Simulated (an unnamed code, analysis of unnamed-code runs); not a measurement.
# Charge state 0 of V_O (site 2) in TiAl2O5 (Cmcm), part 2 of 2

Wanted: the geometry of V_O (site 2) at charge 0 in TiAl2O5 (Cmcm), and the states that it brings. We take a cell of 96 host atoms with 1 O taken out.

unnamed code; plane-wave PAW DFT, PBEsol; relaxation and single points of a defect supercell.

So far: Starting point; Relaxing the atoms, PBEsol.

## (3) Single point

Level of this step: plane-wave PAW DFT, PBEsol; single point of a neutral defect supercell on the structure relaxed with PBEsol (unnamed code).

This run also reports how far each state near the gap is spread.

Contents of q0.point/input.yaml:

```yaml
crystal:
  checkpoint: "../q0.relax_smeared.run"
  host: checkpoint
basis:
  ecutwfc: 420
  xc_grid: 2
hamiltonian:
  xc: pbesol
kpoints:
  mp_grid: { grid: [1, 1, 1] }
scf:
  occupations: { method: fermi_dirac, width: 0.01 }
  max_iter: 80
output:
  forces: true
  eigenvalues: true
  charged_corrections:
    epsilon: [4.04, 4.01, 4.42]
    static_epsilon: [10.47, 9.5, 23.16]
    defect_position: [0.395883, 0.687649, 0.433257]
  eigenstates: { localisation: true }
  populations: true
  band_densities: [{ bands: [v1, v1] }, { bands: [c1, c1] }]
  write_density: true
  write_potential: true
  volumetric_format: npy
checkpoint:
  read: "../q0.relax_smeared.run"
  write: "../q0.point.run"
  compress: false
  write_wavefunctions: false
  write_every: 100000
```

Launch:

```
$ dft run input.yaml --threads 4 --pin off --max-ram 7536MiB --backend cpu --events-out ev --progress --plain --runs-dir out
```

Numbers of over 12 decimals in the logs are rounded to 6 here.

What it wrote:

```text
[...]
crystal.checkpoint: the structure is that of <dir>, a `relax` run, at its step 7: its result, under pbesol at a charge of 0 e; 95 atoms read, 0 with a starting moment; crystal.structure_sha256 for this input is
[...]
Crystal: 95 atoms, lattice volume = 975.729 Å³
Basis set: ecut = 420 eV, 19047 PW (Γ), exchange–correlation on 150×144×144 points (8 copies of the dense FFT grid, shifted against one another)
Bands: 380, of which v1, the nominal top of the filled ones, is band 285 counted from 1 (284 counted from 0)
Symmetry: 1 space group operations
[...]
k-points: 1
[...]
Stability of the state it starts from, as read at its close in the unpolarized treatment: not read negative (Ritz values of 1 − χ₀K, real part plus size of imaginary part, from 1.2 to 1.9, by its mixing steps under no symmetry)
[...]
SCF iter   1: F=—  HF=-75504.593984 eV  |F-HF|=—  |Δ(HF+E_count)|=         —  Δρ=1.88e-6  dr2=3.65e-8  ethr=2.03e-11  ⟨swp⟩=4.0  Hψ=942  notcnv=0
[...]
SCF iter   2: F=-75504.593984 eV  HF=-75504.593984 eV  |F-HF|=1.50e-9  |Δ(HF+E_count)|=   1.18e-9  Δρ=1.04e-6  dr2=1.38e-8  ethr=6.41e-12  ⟨swp⟩=8.0  Hψ=2052  notcnv=0
SCF 1 converged in 2 iterations: F = -75504.593984 eV  dr2 = 1.38e-8
[...]
SCF converged after 2 iterations
Free energy (F): -75504.593984 eV
[...]
Internal energy: -75504.593984 eV  (E = F + TS)
E sigma→0 (E₀):  -75504.593984 eV
Fermi energy:    9.466892 eV
[...]
--- Forces (eV/Å), atoms counted from 1 ---
  atom   1  Ti    -0.00103811     0.00044394     0.00037101
  atom   2  Ti    -0.00135195    -0.00047817    -0.00040651
  [... 19 atoms left out ...]
  atom  22  Al    -0.00091716     0.00024400    -0.00097840
  [... 2 atoms left out ...]
  atom  25  O      0.00079858    -0.00026923     0.00159513
  [... 3 atoms left out ...]
  atom  29  O      0.00237385    -0.00147530    -0.00300300
  [... 19 atoms left out ...]
  atom  49  Ti     0.00247079     0.00146218     0.00064543
  [... 3 atoms left out ...]
  atom  53  Al    -0.00064901     0.00149050    -0.00088081
  atom  54  Al     0.00101761     0.00172872    -0.00096728
  [... 2 atoms left out ...]
  atom  57  O     -0.00079547    -0.00159653     0.00228525
  [... 2 atoms left out ...]
  atom  60  O      0.00039148    -0.00113008     0.00038554
  [... 1 atom left out ...]
  atom  62  O     -0.00069950    -0.00029078     0.00020117
  atom  63  O     -0.00054961     0.00027131     0.00136955
  [... 32 atoms left out ...]
  max |Σ_I F_I| component: 3.90e-5 eV/Å
--- Band table (eV) ---
[...]
--- Löwdin populations: 95 sites ---
  site symbol       q [e]
     0     Ti     10.5761
     1     Ti     10.5726
  [... 19 atoms left out ...]
    21     Al      2.0029
  [... 2 atoms left out ...]
    24      O      6.7891
  [... 3 atoms left out ...]
    28      O      6.6535
  [... 19 atoms left out ...]
    48     Ti     10.6772
  [... 3 atoms left out ...]
    52     Al      1.8652
    53     Al      2.0126
  [... 2 atoms left out ...]
    56      O      6.7892
  [... 2 atoms left out ...]
    59      O      6.6519
  [... 1 atom left out ...]
    61      O      6.6807
    62      O      6.6649
  [... 32 atoms left out ...]
  spilling = 0.006303 (of n_electrons = 570.000000)
--- Band densities, each state counted as filled ---
  window                                       electrons  max residual (eV)  cut levels
  bands: [v1, v1]                               2.000000             1.9e-9           0
  bands: [c1, c1]                               2.000000             5.1e-5           0
```

Run time: 8.2 s. Hardware: 4 threads of Intel Xeon Platinum 8488C (Sapphire Rapids), shared host; peak memory 1.4 GiB.

From eigenstates.tsv, first k-point; energies on the run's zero. The participation number counts the atoms that a state is spread over, of 95; bands count from 0.

```
spin  band  energy (eV)  occupation  participation  largest share on  share
both   279        6.412        2.00           39.2               O58   0.06
both   280        6.425        2.00           46.5               O75   0.04
both   281        6.457        2.00           39.4               O56   0.05
both   282        6.466        2.00           43.7               O78   0.04
both   283        6.717        2.00           54.0               O12   0.03
both   284        9.146        2.00           11.6              Al54   0.16
both   285        9.788        0.00           18.4              Ti65   0.09
both   286       10.003        0.00           16.1              Ti17   0.14
both   287       10.036        0.00           18.0               Ti1   0.11
both   288       10.055        0.00           16.8              Ti81   0.13
both   289       10.127        0.00           11.0              Ti81   0.22
```

Under PBEsol at the zone centre alone, the highest filled state is spread over 12 of 95 atoms, and the lowest empty one, 0.64 eV above it, is spread over 18 of 95 atoms.

Löwdin populations of the atoms near the centre, and their excess over far atoms of the same element, which can also hold differences between inequivalent host sites (the log counts sites from 0):

```
atom  distance from the centre (Å)  electrons  excess
Al54                          1.82      2.013   0.233
Al22                          1.82      2.003   0.223
Al53                          2.07      1.865   0.086
Ti49                          2.12     10.677   0.103
 O25                          2.45      6.789   0.073
 O57                          2.46      6.789   0.073
 O62                          2.52      6.681  -0.035
 O29                          2.53      6.653  -0.063
```

Smooth density of the highest filled band in the ac plane at fractional y = 0.688, through the centre, with atoms of Ti and Al and O within 0.45 Å of it.

Ten steps, logarithmic in the rise over the least value, from '0' (0.00 Å⁻³) to '9' (0.15 Å⁻³), each cell a mean:
```
000000000000000000000000000000
000000000000000000000000000000
000000100000000001100000000000
000012320000000013310000000000
110015641000000036520001111111
100013663000000266510001122222
000000565200001466100000111221
000000255200001454000000000000
000000122012210132000000000000
000000110245542111000000000000
000000112567765311100000000000
011000125788887631100010000000
122001137899999741100121000000
012101147999999852100120000000
012100147899999852100110000000
000001225789987632210000000000
000013663467775356420000000000
000002675134431377410000000100
000001232100000233100000001210
000012210000000012210000001110
001001221000100122210100011110
113201111001100111102321110011
123300000001100000002322110001
100000000000000000000001100000
```
Columns run along a (10.8 Å), rows up along c (9.6 Å). Atoms in or near the plane, at fractional coordinates: Ti at (0.23, 0.75), Al at (0.21, 0.06), Al at (0.22, 0.44), O at (0.06, 0.07), O at (0.06, 0.43), O at (0.25, 0.25), Ti at (0.56, 0.75), Al at (0.55, 0.06), Al at (0.54, 0.44), O at (0.40, 0.07), O at (0.58, 0.25), Ti at (0.90, 0.75), Al at (0.88, 0.06), Al at (0.88, 0.44) and more.

Smooth density of the lowest empty band in the ac plane at fractional y = 0.688, through the centre, with atoms of Ti and Al and O within 0.45 Å of it.

Values in Å⁻³, 13 rows by 16 columns, each cell a mean:
```
0.00 0.00 0.00 0.00 0.00 0.00 0.00 0.00 0.00 0.00 0.00 0.00 0.00 0.00 0.00 0.00
0.00 0.00 0.00 0.00 0.01 0.00 0.00 0.00 0.01 0.00 0.00 0.00 0.00 0.01 0.00 0.01
0.00 0.00 0.02 0.06 0.07 0.01 0.00 0.01 0.07 0.06 0.01 0.00 0.00 0.05 0.09 0.05
0.00 0.00 0.02 0.09 0.06 0.00 0.00 0.00 0.06 0.09 0.02 0.00 0.00 0.05 0.11 0.05
0.00 0.00 0.01 0.01 0.01 0.00 0.00 0.00 0.01 0.01 0.01 0.00 0.00 0.01 0.01 0.01
0.00 0.00 0.00 0.00 0.00 0.00 0.00 0.00 0.00 0.00 0.00 0.00 0.00 0.00 0.00 0.00
0.00 0.00 0.00 0.00 0.00 0.00 0.00 0.00 0.00 0.00 0.00 0.00 0.00 0.00 0.00 0.00
0.00 0.00 0.00 0.00 0.00 0.00 0.00 0.00 0.00 0.00 0.00 0.00 0.00 0.00 0.00 0.00
0.00 0.00 0.00 0.00 0.00 0.00 0.00 0.00 0.00 0.00 0.00 0.00 0.00 0.00 0.00 0.00
0.00 0.00 0.00 0.00 0.00 0.00 0.00 0.00 0.00 0.00 0.00 0.00 0.00 0.00 0.00 0.00
0.00 0.00 0.00 0.00 0.00 0.00 0.00 0.00 0.00 0.00 0.00 0.00 0.00 0.00 0.00 0.00
0.00 0.00 0.00 0.00 0.00 0.00 0.00 0.00 0.00 0.00 0.00 0.00 0.00 0.00 0.00 0.00
0.00 0.00 0.00 0.00 0.00 0.00 0.00 0.00 0.00 0.00 0.00 0.00 0.00 0.00 0.00 0.00
```
Columns run along a (10.8 Å), rows up along c (9.6 Å). Atoms in or near the plane, at fractional coordinates: Ti at (0.23, 0.75), Al at (0.21, 0.06), Al at (0.22, 0.44), O at (0.06, 0.07), O at (0.06, 0.43), O at (0.25, 0.25), Ti at (0.56, 0.75), Al at (0.55, 0.06), Al at (0.54, 0.44), O at (0.40, 0.07), O at (0.58, 0.25), Ti at (0.90, 0.75), Al at (0.88, 0.06), Al at (0.88, 0.44) and more.

Electrostatic potential energy in the ac plane at fractional y = 0.688, through the centre, with atoms of Ti and Al and O within 0.45 Å of it. With pseudopotentials it is smooth inside the atoms' cores, unlike the true potential.

Ten even steps from '0' (-32 eV) to '9' (11 eV), each cell a mean:
```
999998778999999877899999987789
999999999999999999999999999999
999999989999999998999999999999
999997557899998755789999976578
999973102689997310268999731126
888861000488886100058888610004
888862001589986200158888620015
999985324799998532479999853247
999998778999999877899999987789
999999999999999999999999999999
999999889999999988999999998899
977897666899998766789779976668
610376555799998555575104855557
400275565799997556573002755557
732587556899998655687326865568
988998778999999877899889988789
999999658999999865899999996689
988897115998889721699888972169
988998336998899833799889984379
999999888999999988999999998899
966898667896689866788668986678
500376555750037655575002865557
400275565740027556574002755657
843786555784378655588437865557
```
Columns run along a (10.8 Å; values clipped at the 3rd and 97th percentile), rows up along c (9.6 Å). Atoms in or near the plane, at fractional coordinates: Ti at (0.23, 0.75), Al at (0.21, 0.06), Al at (0.22, 0.44), O at (0.06, 0.07), O at (0.06, 0.43), O at (0.25, 0.25), Ti at (0.56, 0.75), Al at (0.55, 0.06), Al at (0.54, 0.44), O at (0.40, 0.07), O at (0.58, 0.25), Ti at (0.90, 0.75), Al at (0.88, 0.06), Al at (0.88, 0.44) and more.

From the caveats of place-levels on the PBEsol run of this state at the zone centre alone, each cut to its opening words:

- charge 0: its only k-point is the zone centre, where a defect's energies can be off by tenths of an eV or more

## (4) Summary of results

```yaml
charge: 0
total_moment: none, the run has no spin polarisation
energy_gained_in_the_first_finished_relaxation_of_this_state_as_set_up: 0.88 eV, from the randomly displaced start
largest_displacement_from_the_ideal_sites: 0.07 Å
atoms_nearest_to_the_centre: Al 1.82, Al 1.82, Al 2.07, Ti 2.12, O 2.45, O 2.46 Å
highest_filled_state_at_the_first_k_point: spread over 12 of 95 atoms
lowest_empty_state_at_the_first_k_point: 0.64 eV above it, spread over 18 of 95 atoms
```

What this shows: At charge 0 the cell relaxes by 0.88 eV from its start (a figure that depends in part on that start) in its first finished relaxation; after the last one (PBEsol) atoms stand up to 0.07 Å from the ideal sites; at the first k-point the highest filled state is spread over 12 of 95 atoms and the lowest empty one lies 0.64 eV above it. place-levels (PBEsol) holds charge 0 at 0 μB (lowest) and 2 μB (0.18 eV over the lowest), and puts (+1/0) at 2.74 eV above the valence top, with a gap of 3.02 eV. The energy fell by 0.876 eV from the randomly displaced start; against the sites as typed, Al53 ends farthest off, by 0.07 Å, once the mean shift is taken out. Limits: sampling at the zone centre alone can move energies of charged and open-shell states by tenths of an eV or more in cells of this size; PBEsol makes the gap too small and tends to spread out bound carriers.

[Logs are printed without paths, hosts, clocks, repeated set-up lines and the standing remarks that a program may print on its own settings, such as how far it seeks lower states.]

[Hosts, paths, dates, database ids (printed as entryN), source tags and the programs' standing remarks are cut or masked in the printed files.]

[A defect's name tells the site on which it was built; relaxed atoms can leave that site.]

[For some hosts the program warned that the k-mesh of the response run may be too coarse for force constants and the static dielectric constant; such warnings are not shown here.]
